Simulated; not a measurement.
Computed results, one entry a study.

```json
{"subject": "Doping TiC (Fm-3m) with electrons and holes", "lattice_ang": [[-0.0, 2.1663, 2.1663], [2.1663, -0.0, 2.1663], [2.1663, 2.1663, -0.0]], "atoms": [["Ti", 1.0, 0.0, 0.0], ["C", 0.5, 0.5, 0.5]], "method": "DFT PBE, scalar-relativistic, plane waves, PAW; PAW set soft_1", "program": "unnamed code", "settings_of_one_run": "cutoff 420 eV, 12×12×12 k-mesh, Methfessel-Paxton occupations, smearing width 0.2 eV, 16×16×16 scattering mesh, 4×4×4 q-mesh, PAW set soft 1", "cost": "11 runs, 14 min in all on 8 threads of AMD EPYC 9B14 (Zen 4), shared host (the runs of this entry)", "notes": "The resistivity is not converged: the component that moves most changes by 19 % between the two finest meshes at 300 K. In the run quoted no mode is imaginary at the wavevectors of the 4×4×4 mesh; wavevectors off that mesh are interpolated. Only scattering by harmonic phonons counts; impurities, grain boundaries and thermal expansion are left out.", "results": {"run": "PBE, q 4×4×4, k 12×12×12, scattering 16×16×16", "coupling_constant_lambda": "0.207", "log_mean_phonon_energy_omega_log": "48.8 meV", "states_at_the_fermi_level": "0.145 states/eV/spin/cell", "resistivity_at_300_k": "14.3 μΩ cm", "drude_plasma_energy": "3.54 eV", "resistivity_times_mean_free_path": "24.2 × 10⁻¹⁶ Ω m²", "change_between_its_two_finest_scattering_meshes": "λ 66 %, resistivity at 300 K 19 %", "time_of_that_run": "83 s", "minus_0p2_electrons_a_cell_n_e_f_lambda_rho_300_k": "0.227 states/eV a spin, 0.228, 7.06 μΩ cm", "minus_0p15_electrons_a_cell_n_e_f_lambda_rho_300_k": "0.190 states/eV a spin, 0.198, 8.16 μΩ cm", "minus_0p1_electrons_a_cell_n_e_f_lambda_rho_300_k": "0.160 states/eV a spin, 0.174, 9.90 μΩ cm", "minus_0p05_electrons_a_cell_n_e_f_lambda_rho_300_k": "0.120 states/eV a spin, 0.155, 11.2 μΩ cm", "plus_0_electrons_a_cell_n_e_f_lambda_rho_300_k": "0.145 states/eV a spin, 0.207, 14.3 μΩ cm", "plus_0p05_electrons_a_cell_n_e_f_lambda_rho_300_k": "0.155 states/eV a spin, 0.234, 14.2 μΩ cm", "plus_0p1_electrons_a_cell_n_e_f_lambda_rho_300_k": "0.174 states/eV a spin, 0.264, 14.0 μΩ cm", "plus_0p15_electrons_a_cell_n_e_f_lambda_rho_300_k": "0.203 states/eV a spin, 0.307, 14.1 μΩ cm", "plus_0p2_electrons_a_cell_n_e_f_lambda_rho_300_k": "0.226 states/eV a spin, 0.338, 14.2 μΩ cm"}}
```

[Logs are printed without paths, hosts, clocks, repeated set-up lines and the standing remarks that a program may print on its own settings, such as how far it seeks lower states.]

[Hosts, paths, dates, database ids (printed as entryN), source tags and the programs' standing remarks are cut or masked in the printed files.]
